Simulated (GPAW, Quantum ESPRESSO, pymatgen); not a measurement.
## How much do settings and programs move the PBE cell of WSe2?

A determination of WSe2 (doi:10.1016/0022-4596(87)90057-0, 1987; from the Crystallography Open Database) has the symmetry P6_3/mmc by its coordinates and, in the standard setting, a = 3.2820 Å, c = 12.9600 Å; the temperature isn't stated. Of 1 other database entry left by a screen for date, conditions and known doubts (one for each paper, copies merged, outliers from papers on other subjects dropped), 1 agrees within 0.3 % on the edges; its volume differs by +0.6 %. The calculations give a static lattice, without the thermal and zero-point expansion that the measured cell holds, so a cell somewhat smaller than measured can be the better one. The base settings aren't converged: a higher cutoff moves the PBE volume by +5.5 %. Before PBE is judged against this, how far do numerical settings and the program move its result?

Main program and level: Quantum ESPRESSO 7.5; plane-wave DFT, scalar-relativistic, without spin-orbit coupling; levels PBE, program as each step says.

## (1) The structure

Symmetry: P6_3/mmc, No. 194, hexagonal system. Conventional cell: a = 3.282 Å, b = 3.282 Å, c = 12.960 Å, α = 90.00°, β = 90.00°, γ = 120.00°. Nearest to W lie 6 Se at 2.53 Å. Nearest to Se lie 3 W at 2.53 Å. Farther neighbours and most contacts between anions are not listed.

Structure file:

```cif
data_structure
_symmetry_space_group_name_H-M 'P6_3/mmc'
_symmetry_Int_Tables_number 194
_cell_length_a 3.2820
_cell_length_b 3.2820
_cell_length_c 12.9600
_cell_angle_alpha 90.000
_cell_angle_beta 90.000
_cell_angle_gamma 120.000
_cell_volume 120.90
loop_
_atom_site_label
_atom_site_type_symbol
_atom_site_symmetry_multiplicity
_atom_site_Wyckoff_symbol
_atom_site_fract_x
_atom_site_fract_y
_atom_site_fract_z
_atom_site_occupancy
W1 W 2 c 0.33333 0.66667 0.25000 1
Se1 Se 4 f 0.33333 0.66667 0.62110 1
```

## (2) PBE, the base run (Quantum ESPRESSO, GBRV 1.5 ultrasoft)

The work starts with PBE at the base settings of this series. The cutoff is 544 eV.

pw.in reads:

```
&control
  calculation = 'vc-relax'
  pseudo_dir = './'
  outdir = './tmp'
  disk_io = 'none'
  tstress = .true.
  tprnfor = .true.
  forc_conv_thr = 3.89e-04
  etot_conv_thr = 1.0e-4
  nstep = 60
/
&system
  ibrav = 0
  nat = 6
  ntyp = 2
  ecutwfc = 40
  ecutrho = 240
  occupations = 'smearing'
  smearing = 'fd'
  degauss = 0.00367
/
&electrons
  conv_thr = 3.0e-08
  mixing_beta = 0.4
  electron_maxstep = 120
/
&ions
/
&cell
  press_conv_thr = 0.15
/
ATOMIC_SPECIES
  W 183.840 w_pbe_v1.2.uspp.F.UPF
  Se 78.971 se_pbe_v1.uspp.F.UPF
CELL_PARAMETERS angstrom
  3.28200000 0.00000000 0.00000000
  -1.64100000 2.84229538 0.00000000
  0.00000000 0.00000000 12.96000000
ATOMIC_POSITIONS crystal
  W 0.33333333 0.66666667 0.25000000
  W 0.66666667 0.33333333 0.75000000
  Se 0.33333333 0.66666667 0.62110000
  Se 0.66666667 0.33333333 0.12110000
  Se 0.33333333 0.66666667 0.87890000
  Se 0.66666667 0.33333333 0.37890000
K_POINTS automatic
  9 9 2 0 0 0
```

On the command line:

```console
$ OMP_NUM_THREADS=1 mpirun -n 4 pw.x -nk 4 -in pw.in > pw.x.log
```

The log of the run:

```text
Program PWSCF v.7.5 starts

     This program is part of the open-source Quantum ESPRESSO suite
     for quantum simulation of materials; please cite
         "P. Giannozzi et al., J. Phys.:Condens. Matter 21 395502 (2009);
         "P. Giannozzi et al., J. Phys.:Condens. Matter 29 465901 (2017);
         "P. Giannozzi et al., J. Chem. Phys. 152 154105 (2020);
          URL
     in publications or presentations arising from this work. More details at

     Parallel version (MPI & OpenMP), running on       4 processor cores
     Number of MPI processes:                 4
     Threads/MPI process:                     1

     MPI processes distributed on     1 nodes
     105904 MiB available memory on the printing compute node when the environment starts

     Current dimensions of program PWSCF are:
     Max number of different atomic species (ntypx) = 10
     Max number of k-points (npk) =  40000
     Max angular momentum in pseudopotentials (lmaxx) =  4
     Message from routine setup:
     using ibrav=0 with symmetry is DISCOURAGED, use correct ibrav instead

     K-points division:     npool     =       4
     Subspace diagonalization in iterative solution of the eigenvalue problem:
     a serial algorithm will be used

     G-vector sticks info
     --------------------
     sticks:   dense  smooth     PW     G-vecs:    dense   smooth      PW
     Sum         649     421    121                51313    27999    4663

     Using Slab Decomposition

     bravais-lattice index     =            0
     lattice parameter (alat)  =       6.2021  a.u.
     unit-cell volume          =     815.8483 (a.u.)^3
     number of atoms/cell      =            6
     number of atomic types    =            2
     number of electrons       =        52.00
     number of Kohn-Sham states=           31
     kinetic-energy cutoff     =      40.0000  Ry
     charge density cutoff     =     240.0000  Ry
     scf convergence threshold =      3.0E-08
     mixing beta               =       0.4000
     number of iterations used =            8  plain     mixing
     energy convergence thresh.=      1.0E-04
     force convergence thresh. =      3.9E-04
     press convergence thresh. =      1.5E-01
     Exchange-correlation= SLA  PW   PBE  PBE
                           (   1   4   3   4   0   0   0)
     nstep                     =           60

     celldm(1)=   6.202081  celldm(2)=   0.000000  celldm(3)=   0.000000
     celldm(4)=   0.000000  celldm(5)=   0.000000  celldm(6)=   0.000000

     crystal axes: (cart. coord. in units of alat)
               a(1) = (   1.000000   0.000000   0.000000 )
               a(2) = (  -0.500000   0.866025   0.000000 )
               a(3) = (   0.000000   0.000000   3.948812 )

     reciprocal axes: (cart. coord. in units 2 pi/alat)
               b(1) = (  1.000000  0.577350 -0.000000 )
               b(2) = (  0.000000  1.154701  0.000000 )
               b(3) = (  0.000000 -0.000000  0.253241 )

     PseudoPot. # 1 for W  read from file:
     ./w_pbe_v1.2.uspp.F.UPF
     Pseudo is Ultrasoft + core correction, Zval = 14.0
     Generated by new atomic code, or converted to UPF format
     Using radial grid of  923 points,  8 beta functions with:
                l(1) =   0
                l(2) =   0
                l(3) =   0
                l(4) =   1
                l(5) =   1
                l(6) =   2
                l(7) =   2
                l(8) =   3
     Q(r) pseudized with  6 coefficients,  rinner =    1.350   1.350   1.350
                                                       1.350   1.350   1.350
                                                       1.350

     PseudoPot. # 2 for Se read from file:
     ./se_pbe_v1.uspp.F.UPF
     Pseudo is Ultrasoft + core correction, Zval =  6.0
     Generated by new atomic code, or converted to UPF format
     Using radial grid of  877 points,  6 beta functions with:
                l(1) =   0
                l(2) =   0
[...]
Q(r) pseudized with  8 coefficients,  rinner =    1.300   1.300   1.300
                                                       1.300   1.300

     atomic species   valence    mass     pseudopotential
     W                14.00   183.84000     W ( 1.00)
     Se                6.00    78.97100     Se( 1.00)

     24 Sym. Ops., with inversion, found (12 have fractional translation)

   Cartesian axes

     site n.     atom                  positions (alat units)
         1        W      tau(   1) = (  -0.0000000   0.5773503   0.9872029  )
         2        W      tau(   2) = (   0.5000000   0.2886751   2.9616088  )
         3        Se     tau(   3) = (  -0.0000000   0.5773503   2.4526069  )
         4        Se     tau(   4) = (   0.5000000   0.2886751   0.4782011  )
         5        Se     tau(   5) = (  -0.0000000   0.5773503   3.4706106  )
         6        Se     tau(   6) = (   0.5000000   0.2886751   1.4962048  )

     number of k points=    24  Fermi-Dirac smearing, width (Ry)=  0.0037
     [... k-point list left out ...]

     Dense  grid:    51313 G-vectors     FFT dimensions: (  32,  32, 128)

     Smooth grid:    27999 G-vectors     FFT dimensions: (  25,  25, 100)

     Estimated max dynamical RAM per process >     141.37 MB

[...]
./w_pbe_v1.2.uspp.F.UPF
     Pseudo is Ultrasoft + core correction, Zval = 14.0
     Generated by new atomic code, or converted to UPF format
     Using radial grid of  923 points,  8 beta functions with:
[...]
Q(r) pseudized with  6 coefficients,  rinner =    1.350   1.350   1.350
                                                       1.350   1.350   1.350
                                                       1.350

     PseudoPot. # 2 for Se read from file:
     ./se_pbe_v1.uspp.F.UPF
     Pseudo is Ultrasoft + core correction, Zval =  6.0
     Generated by new atomic code, or converted to UPF format
     Using radial grid of  877 points,  6 beta functions with:
[...]
l(2) =   0
                l(3) =   1
                l(4) =   1
                l(5) =   2
                l(6) =   2
     Q(r) pseudized with  8 coefficients,  rinner =    1.300   1.300   1.300
                                                       1.300   1.300

     atomic species   valence    mass     pseudopotential
     W                14.00   183.84000     W ( 1.00)
     Se                6.00    78.97100     Se( 1.00)

     24 Sym. Ops., with inversion, found (12 have fractional translation)

   Cartesian axes

     site n.     atom                  positions (alat units)
         1        W      tau(   1) = (  -0.0000000   0.5823389   1.0328670  )
         2        W      tau(   2) = (   0.5043202   0.2911694   3.0986009  )
         3        Se     tau(   3) = (  -0.0000000   0.5823389   2.5862558  )
         4        Se     tau(   4) = (   0.5043202   0.2911694   0.5205218  )
         5        Se     tau(   5) = (  -0.0000000   0.5823389   3.6109460  )
         6        Se     tau(   6) = (   0.5043202   0.2911694   1.5452121  )

     number of k points=    24  Fermi-Dirac smearing, width (Ry)=  0.0037
     [... k-point list left out ...]

     Dense  grid:    54559 G-vectors     FFT dimensions: (  32,  32, 128)

     Smooth grid:    29791 G-vectors     FFT dimensions: (  25,  25, 108)

     Estimated max dynamical RAM per process >     149.79 MB

     Estimated total dynamical RAM >     559.20 MB

     Initial potential from superposition of free atoms

     starting charge      51.7990, renormalised to      52.0000

[...]
Starting wfcs are   42 randomized atomic wfcs

[...]
per-process dynamical memory:    66.0 Mb

     Self-consistent Calculation

[...]
c_bands:  5 eigenvalues not converged
     c_bands:  2 eigenvalues not converged
     c_bands:  2 eigenvalues not converged
     c_bands:  1 eigenvalues not converged
[...]
total energy              =    -492.92744606 Ry
[...]
iteration #  9     ecut=    40.00 Ry     beta= 0.40
     Davidson diagonalization with overlap
     ethr =  3.22E-09,  avg # of iterations =  4.3

[...]
total cpu time spent up to now is      166.2 secs

     total energy              =    -492.92744692 Ry
     estimated scf accuracy    <       0.00000081 Ry

     iteration # 10     ecut=    40.00 Ry     beta= 0.40
     Davidson diagonalization with overlap
     ethr =  1.55E-09,  avg # of iterations =  2.1

[...]
total cpu time spent up to now is      167.3 secs

     total energy              =    -492.92744702 Ry
     estimated scf accuracy    <       0.00000003 Ry

     iteration # 11     ecut=    40.00 Ry     beta= 0.40
     Davidson diagonalization with overlap
     ethr =  5.81E-11,  avg # of iterations =  6.3

     negative rho (up, down):  1.364E-01 0.000E+00

     total cpu time spent up to now is      169.7 secs

     total energy              =    -492.92744707 Ry
     estimated scf accuracy    <       0.00000001 Ry

     iteration # 12     ecut=    40.00 Ry     beta= 0.40
     Davidson diagonalization with overlap
     ethr =  2.23E-11,  avg # of iterations =  2.0

     negative rho (up, down):  1.364E-01 0.000E+00

     total cpu time spent up to now is      170.7 secs

     total energy              =    -492.92744708 Ry
     estimated scf accuracy    <          7.2E-10 Ry

     iteration # 13     ecut=    40.00 Ry     beta= 0.40
     Davidson diagonalization with overlap
     ethr =  1.39E-12,  avg # of iterations =  4.5

     negative rho (up, down):  1.364E-01 0.000E+00

     total cpu time spent up to now is      172.4 secs

     End of self-consistent calculation
     [... eigenvalues left out ...]
     the Fermi energy is    10.6488 ev

!    total energy              =    -492.92744708 Ry
     estimated scf accuracy    <          2.0E-10 Ry
     smearing contrib. (-TS)   =      -0.00000002 Ry
     internal energy E=F+TS    =    -492.92744705 Ry

     The total energy is F=E-TS. E is the sum of the following terms:
     one-electron contribution =    -189.53625384 Ry
     hartree contribution      =     114.52747178 Ry
     xc contribution           =    -201.41706544 Ry
     ewald contribution        =    -216.50159956 Ry

     convergence has been achieved in  13 iterations

     negative rho (up, down):  1.364E-01 0.000E+00

     Forces acting on atoms (cartesian axes, Ry/au):

[...]
atom    2 type  1   force =     0.00000000   -0.00000000   -0.00000000
     atom    3 type  2   force =     0.00000000    0.00000000    0.00016143
     atom    4 type  2   force =    -0.00000000   -0.00000000    0.00016143
     atom    5 type  2   force =    -0.00000000    0.00000000   -0.00016143
     atom    6 type  2   force =    -0.00000000   -0.00000000   -0.00016143

     Total force =     0.000323     Total SCF correction =     0.000025

     Computing stress (Cartesian axis) and pressure

     negative rho (up, down):  1.364E-01 0.000E+00
          total   stress  (Ry/bohr**3)                   (kbar)     P=        0.55
   0.00000248  -0.00000000  -0.00000000            0.36       -0.00       -0.00
  -0.00000000   0.00000248  -0.00000000           -0.00        0.36       -0.00
  -0.00000000  -0.00000000   0.00000632           -0.00       -0.00        0.93

     Message from routine punch:
     Nothing written, as per user request (disk_io='none')

     [... timings left out ...]
=------------------------------------------------------------------------------=
   JOB DONE.
=------------------------------------------------------------------------------=
```

The job ended after 2.9 min (4 MPI ranks of Arm Neoverse V2, shared host; peak memory 0.73 GiB; 12 min of CPU time).

Relaxation path:

```tsv
step	energy less that of the first step (eV)	largest force (eV/Å)	volume (Å³)
1	0.0000	0.3019	120.90
2	-0.0331	0.1514	123.26
3	-0.0357	0.1436	123.64
4	-0.0382	0.1234	124.01
5	-0.0412	0.0945	124.51
6	-0.0443	0.0604	125.15
7	-0.0474	0.0234	125.94
8	-0.0503	0.0142	126.93
9	-0.0530	0.0407	128.01
10	-0.0551	0.0391	128.75
11	-0.0563	0.0161	128.99
12	-0.0564	0.0026	128.82
13	-0.0564	0.0004	128.68
14	-0.1071	0.0042	128.68
```

```tsv
conventional cell, symmetrised	before	after	change
a (Å)	3.282	3.310	+0.9 %
b (Å)	3.282	3.310	+0.9 %
c (Å)	12.960	13.559	+4.6 %
volume (Å³/atom)	20.15	21.45	+6.4 %
```

The atoms that moved most (Å, as changes of fractional coordinates times the final cell):

```tsv
atom	dx	dy	dz	length
Se3	0.000	0.000	0.066	0.066
Se5	0.000	0.000	-0.066	0.066
Se6	0.000	0.000	-0.066	0.066
Se4	0.000	0.000	0.066	0.066
```

Final coordinates:

```xyz
6
Lattice="3.3104 0.0000 0.0000 -1.6552 2.8669 0.0000 0.0000 0.0000 13.5595" Properties=species:S:1:pos:R:3 pbc="T T T"
W     0.0000    1.9112    3.3899
W     1.6552    0.9556   10.1696
Se    0.0000    1.9112    8.4881
Se    1.6552    0.9556    1.7084
Se    0.0000    1.9112   11.8511
Se    1.6552    0.9556    5.0714
```

Quantum ESPRESSO ends a cell relaxation with one calculation on a basis chosen anew, whose energy isn't comparable with those of the walk. The program keeps the symmetry of the start, so no distortion to lower symmetry was tested.

Conventional cell: a = 3.3104 Å (+0.86 %), c = 13.5595 Å (+4.63 %); volume 21.447 Å³ an atom.

PBE: volume error +6.4 %.

## (3) PBE, cutoff 735 eV

This run takes the base input with another plane-wave cutoff, for wavefunctions and density alike. Stress converges more slowly with the basis than energy does, so cells feel a low cutoff first.

pw.in, as its differences from that of step 2:

```diff
@@ -15,4 +15,4 @@
   ntyp = 2
-  ecutwfc = 40
-  ecutrho = 240
+  ecutwfc = 54
+  ecutrho = 324
   occupations = 'smearing'
```

The log of the run:

```text
[banner, memory and clock lines left out]
Program PWSCF v.7.5 starts

          URL

     Message from routine setup:
     using ibrav=0 with symmetry is DISCOURAGED, use correct ibrav instead

     G-vector sticks info

     bravais-lattice index     =            0
     lattice parameter (alat)  =       6.2021  a.u.
     unit-cell volume          =     815.8483 (a.u.)^3
     number of atoms/cell      =            6
[...]
Computing stress (Cartesian axis) and pressure

     negative rho (up, down):  1.350E-01 0.000E+00
          total   stress  (Ry/bohr**3)                   (kbar)     P=        1.41
[...]
-0.00000000   0.00000554   0.00000000           -0.00        0.81        0.00
   0.00000000  -0.00000000   0.00001764            0.00       -0.00        2.59

     Message from routine punch:
     Nothing written, as per user request (disk_io='none')

     [... timings left out ...]
[key lines of the parts left out:]
!    total energy              =    -492.94053266 Ry
the Fermi energy is     9.8750 ev
convergence has been achieved in  12 iterations
```

Elapsed: 5.2 min, on 4 MPI ranks; peak memory 1.1 GiB.

Conventional cell: a = 3.3206 Å (+1.18 %), c = 14.2127 Å (+9.67 %); volume 22.620 Å³ an atom.

The last calculation, on a fresh basis, leaves +0.14 GPa. That residue limits the comparison, and a cutoff test may show a larger error.

PBE, cutoff 735 eV: volume error +12.3 %, against +6.4 % for PBE; the edges move by 4.82 % at most.

## (4) PBE, k-mesh 7×7×2

This run takes the base input with another k-mesh, to see whether the cell has converged in Brillouin-zone sampling.

pw.in, as its differences from that of step 3:

```diff
@@ -15,4 +15,4 @@
   ntyp = 2
-  ecutwfc = 54
-  ecutrho = 324
+  ecutwfc = 40
+  ecutrho = 240
   occupations = 'smearing'
@@ -46,2 +46,2 @@
 K_POINTS automatic
-  9 9 2 0 0 0
+  7 7 2 0 0 0
```

The log of the run:

```text
[banner, memory and clock lines left out]
Program PWSCF v.7.5 starts

          URL

     Message from routine setup:
     using ibrav=0 with symmetry is DISCOURAGED, use correct ibrav instead

     G-vector sticks info

     bravais-lattice index     =            0
     lattice parameter (alat)  =       6.2021  a.u.
     unit-cell volume          =     815.8483 (a.u.)^3
     number of atoms/cell      =            6
[...]
Computing stress (Cartesian axis) and pressure

     negative rho (up, down):  1.364E-01 0.000E+00
          total   stress  (Ry/bohr**3)                   (kbar)     P=        0.55
[...]
-0.00000000   0.00000241   0.00000000           -0.00        0.35        0.00
   0.00000000   0.00000000   0.00000643            0.00        0.00        0.95

     Message from routine punch:
     Nothing written, as per user request (disk_io='none')

     [... timings left out ...]
[key lines of the parts left out:]
!    total energy              =    -492.92753204 Ry
the Fermi energy is    10.6704 ev
convergence has been achieved in  14 iterations
```

Wall time 2.2 min (4 MPI ranks); peak memory 0.72 GiB; 8.6 min of CPU time.

Conventional cell: a = 3.3105 Å (+0.87 %), c = 13.5559 Å (+4.60 %); volume 21.443 Å³ an atom.

PBE, k-mesh 7×7×2: volume error +6.4 %, against +6.4 % for PBE; the edges move by 0.03 % at most.

[end of part 1 of 2]

[Logs are printed without paths, hosts, clocks, repeated set-up lines and the standing remarks that a program may print on its own settings, such as how far it seeks lower states.]

[Hosts, paths, dates, database ids (printed as entryN), source tags and the programs' standing remarks are cut or masked in the printed files.]

[Quantum ESPRESSO's closing line is left out.]
